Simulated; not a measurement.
# Li9S3N (Pm-3m): V_N, q = +2, part 2 of 2

Wanted: the geometry of V_N at charge +2 in Li9S3N (Pm-3m), and the states that it brings. We take a cell of 104 host atoms with 1 N taken out.

Plane-wave PAW DFT, PBEsol; relaxation and single points of a defect supercell at fixed charge in a uniform background.

So far: The structure; Relaxing the atoms, PBEsol.

### 3. Single point on the relaxed structure

Level of this step: plane-wave PAW DFT, PBEsol; single point of a charged defect supercell on the structure relaxed with PBEsol.

Defect states can disperse in a cell of this size, so the energy is taken again at a 2×2×2 shifted mesh, on the relaxed structure. This run also reports how far each state near the gap is spread, and the spin density at the nuclei.

The sampling is now a 2×2×2 shifted mesh.

The input, qp2_M1.point/input.yaml:

```yaml
crystal:
  checkpoint: "../qp2_M1.relax.run"
  host: checkpoint
total_charge: 2
basis:
  ecutwfc: 420
  xc_grid: 2
hamiltonian:
  xc: pbesol
kpoints:
  mp_grid: { grid: [2, 2, 2], shift: [0.5, 0.5, 0.5] }
magnetization:
  spin_polarized: true
  initial_magnetization: 1
  spin_locking: { lock_magnetization: hard }
scf:
  occupations: { method: fermi_dirac, width: 0.01 }
  max_iter: 100
output:
  forces: true
  eigenvalues: true
  charged_corrections:
    epsilon: 4.54
    static_epsilon: 11.18
    defect_position: [0.5, 0.5, 0.5]
  eigenstates: { localisation: true }
  populations: true
  efg: {}
checkpoint:
  read: "../qp2_M1.relax.run"
  write: "../qp2_M1.point.run"
  compress: false
  write_wavefunctions: false
  write_every: 100000
```

Command:

```
$ dft run input.yaml --threads 4 --pin off --max-ram 7536MiB --backend cpu --events-out ev --progress --plain --runs-dir out
```

Numbers of over 12 decimals in the logs are rounded to 6 here.

Output:

```text
[...]
crystal.checkpoint: the structure is that of <dir>, a `relax` run, at its step 5: its result, under pbesol at a charge of 2 e; 103 atoms read, 0 with a starting moment; crystal.structure_sha256 for this input is
[...]
Crystal: 103 atoms, lattice volume = 1298.402 Å³
Basis set: ecut = 420 eV, 25413 PW (Γ), exchange–correlation on 150×150×150 points (8 copies of the dense FFT grid, shifted against one another)
Bands: 300, of which v1, the nominal top of the filled ones, is band 197 counted from 1 (196 counted from 0)
Symmetry: 1 space group operations
[...]
k-points: 4 of 8 (time reversal used)
[...]
Stability of the state it starts from, as read at its close in the collinear treatment: not read negative (Ritz values of 1 − χ₀K, real part plus size of imaginary part, from 1.1 to 1.6, by its mixing steps under no symmetry); [...]
Starting moments: Σ|m| = 1 μB on 103 of 103 sites; this step starts from the density that it was given
[...]
iter 1 solved again at ethr=2.61e-7 eV; its pass at ethr=3.10e-3 eV (dr2=1.03e-3 eV) is discarded
[...]
SCF iter   7: F=-38620.660909 eV  HF=-38620.660909 eV  |F-HF|=1.60e-10  |Δ(HF+E_count)|=   2.33e-9  Δρ=1.94e-7 (↑1.86e-7 ↓1.94e-7)  dr2=1.65e-9  dr2_m=1.53e-10  M=1.000 μB ∫|m|=1.034 μB  ethr=9.56e-12  ⟨swp⟩=3.0  Hψ=4112  notcnv=0
SCF 1 converged in 7 iterations: F = -38620.660909 eV  dr2 = 1.65e-9
[...]
SCF converged after 7 iterations
[...]
Magnetization: 1.0000 μB (197.0000 up, 196.0000 down)
Absolute magnetization: 1.0340 μB (∫|ρ↑−ρ↓|, with the PAW one-centre terms)
[...]
Per-site moments (μB) at R_I (Å): [(5.306030324119727e-6, 0.844406), (2.5323032140279164e-6, 0.831805), (0.020738, 0.970463), [... 100 left out ...]
Free energy (F): -38620.660909 eV
[...]
Internal energy: -38620.660909 eV  (E = F + TS)
E sigma→0 (E₀):  -38620.660909 eV
Fermi energy:    4.231085 (↑ 5.086913, ↓ 4.206753) eV
[...]
--- Forces (eV/Å), atoms counted from 1 ---
  atom   1  Li     0.00070662    -0.00136857     0.00003863
  atom   2  Li     0.00601508     0.00579553     0.00564994
  atom   3  Li    -0.00038173     0.00086700     0.00083555
  [... 15 atoms left out ...]
  atom  19  Li    -0.00896457    -0.00962559    -0.00679433
  [... 3 atoms left out ...]
  atom  23  S     -0.00897267    -0.00642705     0.00369367
  [... 3 atoms left out ...]
  atom  27  Li    -0.00725098    -0.00425400    -0.00890163
  [... 16 atoms left out ...]
  atom  44  Li     0.00434253     0.01015573     0.00737295
  [... 15 atoms left out ...]
  atom  60  Li    -0.00331063    -0.00843442    -0.01081157
  [... 8 atoms left out ...]
  atom  69  Li     0.00737762     0.00520278     0.00644913
  [... 6 atoms left out ...]
  atom  76  S      0.00048637    -0.00984642     0.00749806
  [... 10 atoms left out ...]
  atom  87  Li     0.00619186     0.00881616     0.00479230
  [... 5 atoms left out ...]
  atom  93  Li    -0.00009970    -0.00006535     0.00018162
  [... 10 atoms left out ...]
  max |Σ_I F_I| component: 9.32e-7 eV/Å
--- PAW observables at the nuclei: V_zz in 10²¹ V/m², potentials from the cell's mean, atoms counted from 1 ---
  [... 4 lines on atoms farther from the defect left out ...]
  atom   3  Li V_zz =    +0.218581   η = 0.0010   by run symmetry: allowed
            electrostatic potential = -165.097444 V   contact ρ = 93.094813 e/Å³   contact ρ_s (e/Å³): all electrons +0.051588, valence +0.048951
  [... 30 lines on atoms farther from the defect left out ...]
  atom  19  Li V_zz =    +0.218127   η = 0.0098   by run symmetry: allowed
[...]
atom  23  S  V_zz =    +2.044874   η = 0.6304   by run symmetry: allowed
[...]
atom  27  Li V_zz =    +0.218140   η = 0.0083   by run symmetry: allowed
[...]
atom  44  Li V_zz =    +0.218297   η = 0.0084   by run symmetry: allowed
[...]
atom  60  Li V_zz =    +0.217803   η = 0.0093   by run symmetry: allowed
[...]
atom  69  Li V_zz =    +0.218640   η = 0.0058   by run symmetry: allowed
[...]
atom  76  S  V_zz =    +2.049167   η = 0.6127   by run symmetry: allowed
[...]
atom  87  Li V_zz =    +0.218590   η = 0.0090   by run symmetry: allowed
[...]
atom  93  Li V_zz =    +0.218140   η = 0.0008   by run symmetry: allowed
[...]
--- Charged-cell corrections in eV (Makov–Payne, q = +2.000 e, ε = 4.540 of the electrons, 11.180 with the ions) ---
[...]
E_corr1          = +1.649786  (monopole, q²α_M/2εL)
  F Makov-Payne    = n/a  (the rows are of the electrons' constant alone; dft place-levels tells what screens the charge)
[...]
--- Band table (eV; the first three rows and the last of 8) ---
[...]
[... further k-points left out ...]
--- Löwdin populations: 103 sites ---
  site symbol       q [e]    m [muB]
     0     Li      2.3594     0.0008
     1     Li      2.3572     0.0002
     2     Li      2.3969     0.0698
  [... 15 atoms left out ...]
    18     Li      2.3970     0.0701
  [... 3 atoms left out ...]
    22      S      7.0823     0.0122
  [... 3 atoms left out ...]
    26     Li      2.3970     0.0701
  [... 16 atoms left out ...]
    43     Li      2.3970     0.0700
  [... 15 atoms left out ...]
    59     Li      2.3971     0.0703
  [... 8 atoms left out ...]
    68     Li      2.3969     0.0699
  [... 6 atoms left out ...]
    75      S      7.0826     0.0121
  [... 10 atoms left out ...]
    86     Li      2.3969     0.0699
  [... 5 atoms left out ...]
    92     Li      2.3970     0.0701
  [... 10 atoms left out ...]
  spilling = 0.015796 (of n_electrons = 393.000000)
```

The job ended after 2.5 min (4 threads of Intel Xeon 6975P-C (Granite Rapids), shared host; peak memory 6.8 GiB; 10 min of CPU time).

Under PBEsol at a 2×2×2 shifted mesh the largest force component on this structure is 0.02 eV/Å.

From eigenstates.tsv, first k-point; energies on the run's zero. The participation number counts the atoms that a state is spread over, of 103; bands count from 0.

```tsv
spin	band	energy (eV)	occupation	participation	largest share on	share
down	190	3.496	1.00	12.3	N13	0.16
down	191	3.534	1.00	15.2	N78	0.14
down	192	3.539	1.00	10.1	N26	0.25
down	193	3.539	1.00	9.9	N39	0.25
down	194	3.641	1.00	13.4	N52	0.19
down	195	3.641	1.00	13.4	N78	0.18
down	196	4.764	0.00	13.9	Li60	0.09
down	197	6.629	0.00	87.7	Li19	0.02
down	198	6.630	0.00	87.7	Li27	0.02
down	199	6.845	0.00	33.3	Li3	0.09
down	200	7.128	0.00	29.3	Li87	0.09
up	191	3.532	1.00	14.5	N78	0.15
up	192	3.534	1.00	10.1	N26	0.25
up	193	3.535	1.00	9.8	N39	0.25
up	194	3.638	1.00	13.2	N52	0.19
up	195	3.639	1.00	13.2	N78	0.18
up	196	3.698	1.00	20.9	Li60	0.07
up	197	6.486	0.00	38.6	Li19	0.08
up	198	6.486	0.00	38.5	Li27	0.07
up	199	6.489	0.00	19.2	Li3	0.13
up	200	6.824	0.00	46.9	Li19	0.07
up	201	6.825	0.00	46.9	Li44	0.07
```

Under PBEsol at the first k-point of a 2×2×2 shifted mesh, the highest filled state is spin up, spread over 21 of 103 atoms, and the lowest empty one, 1.07 eV above it, is spin down, spread over 14 of 103 atoms.

Valence electrons by atom (Löwdin), nearest atoms first, with the excess over far atoms of the same element, which can also hold differences between inequivalent host sites (the log counts sites from 0):

```tsv
atom	distance from the centre (Å)	electrons	excess
Li19	2.38	2.397	0.041
Li44	2.38	2.397	0.040
Li69	2.39	2.397	0.040
Li60	2.39	2.397	0.041
Li93	2.39	2.397	0.041
Li3	2.39	2.397	0.040
Li27	2.39	2.397	0.041
Li87	2.39	2.397	0.040
```

The atoms' spheres hold 0.24 of the 1 μB, none over 0.03 μB.

Contact couplings A = (2/3) μ0 ge μB gN μN ρs / (2S h), for each element's most abundant magnetic isotope:

```tsv
atom	isotope	distance from the centre (Å)	contact spin density (e/Å³)	A (MHz)
Li60	7Li	2.39	0.0524	13.5
Li19	7Li	2.38	0.0522	13.4
Li27	7Li	2.39	0.0522	13.4
Li44	7Li	2.38	0.0522	13.4
Li69	7Li	2.39	0.0520	13.4
Li87	7Li	2.39	0.0520	13.4
Li93	7Li	2.39	0.0518	13.3
Li3	7Li	2.39	0.0516	13.3
Li72	7Li	4.93	0.00380	1.0
Li20	7Li	4.92	0.00379	1.0
```

From the caveats of place-levels on the PBEsol run of this state at a 2×2×2 shifted mesh, each cut to its opening words:

- charge +2 (1 μB): it parts from the run at its places by a charge that spreads by about 2.3 Å along one vector (1.9 Å or more is wide), by its potential at epsilon 4.54, taken [...]
- charge +2 (1 μB): its displacements don't fall off away from the defect: farther atoms stand 0.033 Å off the host's places

### 4. Summary of results

```
charge                                                                 : +2
total moment                                                           : 1.00 μB, locked in the input
energy gained in the first finished relaxation of this state as set up : 2.58 eV, from the randomly displaced start
largest displacement from the ideal sites                              : 0.34 Å
atoms nearest to the centre                                            : Li 2.38, Li 2.38, Li 2.39, Li 2.39, Li 2.39, Li 2.39, Li 2.39, Li 2.39 Å
correction by place-levels, image charge and alignment (PBEsol)        : 0.55 eV
highest filled state at the first k-point                              : spin up, spread over 21 of 103 atoms
lowest empty state at the first k-point                                : 1.07 eV above it, spin down, spread over 14 of 103 atoms
largest contact hyperfine coupling                                     : 13.5 MHz (7Li, Li60)
```

At charge +2 the cell relaxes by 2.58 eV from its start (a figure that depends in part on that start) in its first finished relaxation; after the last one (PBEsol) atoms stand up to 0.34 Å from the ideal sites; at the first k-point the highest filled state is spread over 21 of 103 atoms and the lowest empty one lies 1.07 eV above it. place-levels (PBEsol) holds charge +2 at 1 μB, and puts (+3/+2) at 0.00 eV (with band filling) and (+2/+1) at 0.32 eV above the valence top, with a gap of 2.37 eV. The energy fell by 2.577 eV from the randomly displaced start; against the sites as typed, Li69 ends farthest off, by 0.34 Å, once the mean shift is taken out. Against a neutral run at the same places, place-levels reads the difference in charge as wide (2.35 Å where it is widest against the cell, wide from 1.89 Å); the carrier so read can be that of either run. What this leaves open: PBEsol makes the gap too small and tends to spread out bound carriers.

[Logs are printed without paths, hosts, clocks, repeated set-up lines and the standing remarks that a program may print on its own settings, such as how far it seeks lower states.]

[Hosts, paths, dates, database ids (printed as entryN), source tags and the programs' standing remarks are cut or masked in the printed files.]

[A defect's name tells the site on which it was built; relaxed atoms can leave that site.]

[For some hosts the program warned that the k-mesh of the response run may be too coarse for force constants and the static dielectric constant; such warnings are not shown here.]
